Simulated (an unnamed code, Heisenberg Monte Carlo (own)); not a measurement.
**From J_ij to an ordering temperature, by hand: hypothetical MnTlO2**

The couplings of hypothetical MnTlO2 come from one DFT run. What ordering temperature do they give in mean field, and can the program's values be reproduced by hand?

Program: the unnamed code. Level of theory: LDA with U = 4 eV on Mn d; plane-wave spin-polarised DFT, collinear, default PAW files, exchange couplings from one run's states. Results are calculated unless marked as measured.

In doubt: couplings from runs with rigid moments are approximate, which bears on exchange couplings and what follows from them.

## (1) The structure

It takes space group P-3m1 (No. 164, trigonal). Conventional cell: a = 3.050 Å, b = 3.050 Å, c = 6.508 Å, α = 90.00°, β = 90.00°, γ = 120.00°. Mn has 6 O at 2.02 Å nearest. Nearest to Tl lie 6 O at 2.88 Å and 6 Tl at 3.05 Å. Nearest to O lie 3 Mn at 2.02 Å. Relaxed from a cell built as: invented: TlCrTe2 (P-3m1) with Mn for Cr, O for Te. Farther neighbours and most contacts between anions are not listed.

## (2) The couplings

input.yaml reads:

```yaml
crystal:
  lattice:
    - [3.05042748, -2.4e-07, 0.0]
    - [-1.52521353, 2.64174782, 0.0]
    - [0.0, 0.0, 6.50788396]
  atoms:
    - { symbol: Mn, position: [0.0, 0.0, 0.5], spin: 3.5 }
    - { symbol: Tl, position: [0.0, 0.0, 0.0] }
    - { symbol: O, position: [0.66666667, 0.33333333, 0.6506082] }
    - { symbol: O, position: [0.33333333, 0.66666667, 0.3493918] }
magnetization:
  spin_polarized: true
kpoints:
  mp_grid: { grid: [8, 8, 4] }
  band_path:
    path:
      - [0.0, 0.0, 0.0]
      - [0.4999999994, 1.3e-09, 0.0]
      - [0.3333333329, 0.333333335, 0.0]
      - [0.0, 0.0, 0.0]
      - [0.0, 0.0, 0.5]
      - [0.4999999994, 1.3e-09, 0.5]
      - [0.3333333329, 0.333333335, 0.5]
    npoints: 11
hamiltonian:
  xc: lda
  hubbard:
    sites: [{ species: Mn, l: d, u_eff: 4.0, starting_ns: occupation_matrices }]
scf:
  occupations: { method: fermi_dirac, width: 0.1 }
  lower_state_search: "off"
output:
  write_bands: true
  eigenstates:
    nscf_kmesh: { grid: [10, 10, 6] }
    top_band: c40
    exchange_couplings: { magnetic: [{ species: Mn }] }
checkpoint:
  read: ground.run
```

The run is started by

```sh
dft run input.yaml --threads 2 --pin off --max-ram 5120MiB --backend cpu --events-out ev --progress --plain --runs-dir out
```

Numbers of over 12 decimals in the logs are rounded to 6 here.

The program printed:

```text
[...]
k-point 1 ↑: bands = [... 16 lower, 7.0433, 8.7151, 9.4950, 9.4950, 9.7961, 12.5704, 12.5704, 13.9702, ... 3 higher]
  k-point 2 ↑: bands = [... 16 lower, 7.0400, 9.1130, 9.5086, 9.5086, 10.2033, 12.5608, 12.5608, 13.1815, ... 3 higher]
  k-point 34 ↓: bands = [... 16 lower, 8.4631, 10.0290, 12.1474, 13.9946, 14.7302, 14.8578, 14.8768, 15.6673, ... 3 higher]
Occupation matrices written to <dir>
[key lines of the parts left out:]
SCF converged after 12 iterations
Magnetization: 3.8279 μB (21.9140 up, 18.0860 down)
Free energy (F): -16095.674417 eV
Fermi energy:    11.789013 eV
```

Wall time 4 min (2 threads of Arm Neoverse V1, shared host); peak memory 1.2 GiB; 7.9 min of CPU time.

This run about the ferromagnetic state, at constrained moments, gave the couplings below. The convention is E = −Σ J_ij e_i·e_j over ordered pairs of unit vectors, so every pair counts twice and J > 0 favours parallel moments. The Mn atoms that carry the moments see the same couplings, so one of them stands for all; s is +1 for neighbours whose moment is parallel in this state and −1 for opposed ones.

| distance (Å) | neighbours z | s | J (meV) |
| --- | --- | --- | --- |
| 3.05 | 6 | +1 | 8.76 |
| 5.28 | 6 | +1 | 0.466 |
| 6.10 | 6 | +1 | 1.93 |
| 6.51 | 2 | +1 | 0.403 |
| 7.19 | 12 | +1 | 0.427 |
| 8.07 | 12 | +1 | -0.107 |
| 8.38 | 6 | +1 | 0.431 |
| 8.38 | 6 | +1 | 0.263 |

Shells beyond 8.38 Å are left out: from this cut on the running sum stays, over the next shells, within 2.5 % of the sum out to 11.0 Å, so closeness to the program's value is partly built in; the exercise shows the formula.

## (3) Mean-field temperature

In mean field each spin sees h = 2 J₀ m along its own direction, with J₀ = Σ z s J (the 2 comes from counting each pair twice). For classical unit spins m = coth x − 1/x with x = h/k_BT, which is x/3 for small x, so order sets in at k_BT = 2 J₀/3.

| distance (Å) | z × s × J | term (meV) | running J₀ (meV) | 2 J₀/3k_B (K) |
| --- | --- | --- | --- | --- |
| 3.05 | 6 × (+1) × (8.76) | 52.6 | 52.6 | 407 |
| 5.28 | 6 × (+1) × (0.466) | 2.80 | 55.4 | 428 |
| 6.10 | 6 × (+1) × (1.93) | 11.6 | 66.9 | 518 |
| 6.51 | 2 × (+1) × (0.403) | 0.806 | 67.7 | 524 |
| 7.19 | 12 × (+1) × (0.427) | 5.12 | 72.9 | 564 |
| 8.07 | 12 × (+1) × (-0.107) | -1.28 | 71.6 | 554 |
| 8.38 | 6 × (+1) × (0.431) | 2.59 | 74.2 | 574 |
| 8.38 | 6 × (+1) × (0.263) | 1.58 | 75.7 | 586 |

With k_B = 0.08617 meV/K: T = 2 × 75.75 / (3 × 0.08617) = 586 K. The program, summing all shells, gives 566 K.

## (4) Spin waves

A small precession e_i ∝ exp(iq·R_i) about the ferromagnet obeys ħω(q) = (2g/μ)[J(0) − J(q)], without damping, with g = 2, μ = 3.726 the moment in Bohr magnetons that a rotation carries, and J(q) = Σ J cos(q·R). At the point H, q = (0.333, 0.333, 0.500) in fractions of the reciprocal vectors:

| distance (Å) | z | Σ cos(q·R) | (z − Σ cos) × J (meV) |
| --- | --- | --- | --- |
| 3.05 | 6 | -3.00 | 78.8 |
| 5.28 | 6 | 6.00 | 3.7e-7 |
| 6.10 | 6 | -3.00 | 17.4 |
| 6.51 | 2 | -2.00 | 1.61 |
| 7.19 | 12 | 6.00 | 2.56 |
| 8.07 | 12 | -6.00 | -1.93 |
| 8.38 | 6 | -6.00 | 5.17 |
| 8.38 | 6 | -6.00 | 3.16 |

The sum is 107 meV, so ħω = 4 × 106.8 / 3.726 = 115 meV. The program's branch has 111 meV there.

## (5) Energies of other orders

The energy of a collinear order is −Σ z s J a spin, with the signs s of that order. Summed by program over every pair out to 11.0 Å, against the free energies of self-consistent runs at a smearing of 0.1 eV (meV a magnetic atom, above «ferro +»; q in fractions of the reciprocal vectors of the smallest cell; some runs did not keep their typed orbital occupations):

| typed order | from the couplings | self-consistent | largest moment (μB) |
| --- | --- | --- | --- |
| antiferro q=(0,1/2,0) +− | 82.7 | 74.0 | 3.39 |

## (6) Summary of results

```yaml
j0_from_the_table: 75.7 meV
mean_field_temperature_by_hand: 586 K
mean_field_temperature_of_the_program: 566 K
magnon_at_h_by_hand_and_by_the_program: 115 and 111 meV
```

In words: The table gives J₀ = 75.7 meV and a mean-field temperature of 586 K, 3.5 % from the program's value. Summed by distance, the neighbours at 3.05 Å support the order most, with 52.6 meV. The couplings miss the energies of the other orders by up to 12 %; leaving out the last 1 Å of pairs moves the sums by up to 2.41 meV. Fluctuations lower the estimate: 398 K by Tyablikov, 424 K by Monte Carlo (own code), smoothed heat-capacity peak and 467 K by its susceptibility peak, against 566 K in mean field.

What this leaves open: Couplings at another state differ pair by pair by 36 % of their summed size (both at constrained moments), so a Heisenberg model is only rough here. In sibling runs with other settings (the kind of rotation and the Hubbard U; 1 of 6 at rigid moments) the mean-field temperature, where this order stays the lowest by its couplings, runs from 265 to 744 K; it is not, or not firmly, in 1 (U = 0). This exercise is set only for crystals whose listed pairs give the program's mean-field value within 4 %, so that agreement is no test of the method. Temperatures are for classical spins of fixed length. The program's own search for lower states was off in the run that this rests on. This state has no gap, for one spin at least. Whether the real crystal is a metal was not checked: correlation or a distortion that this level or cell lacks can open a gap in such compounds, and a U can create order in a metal. The compound is invented; its stability against other structures was not tested.

[Logs and program files are shortened in this print: banners, set-up blocks, solver, clock and traceback lines can be left out without a mark of their own.]

[Logs are printed without paths, hosts, clocks, repeated set-up lines and the standing remarks that a program may print on its own settings, such as how far it seeks lower states.]

[Hosts, paths, dates, database ids (printed as entryN), source tags and the programs' standing remarks are cut or masked in the printed files.]

[Where a cell is said to come from a database of computed structures, the database is the Materials Project.]
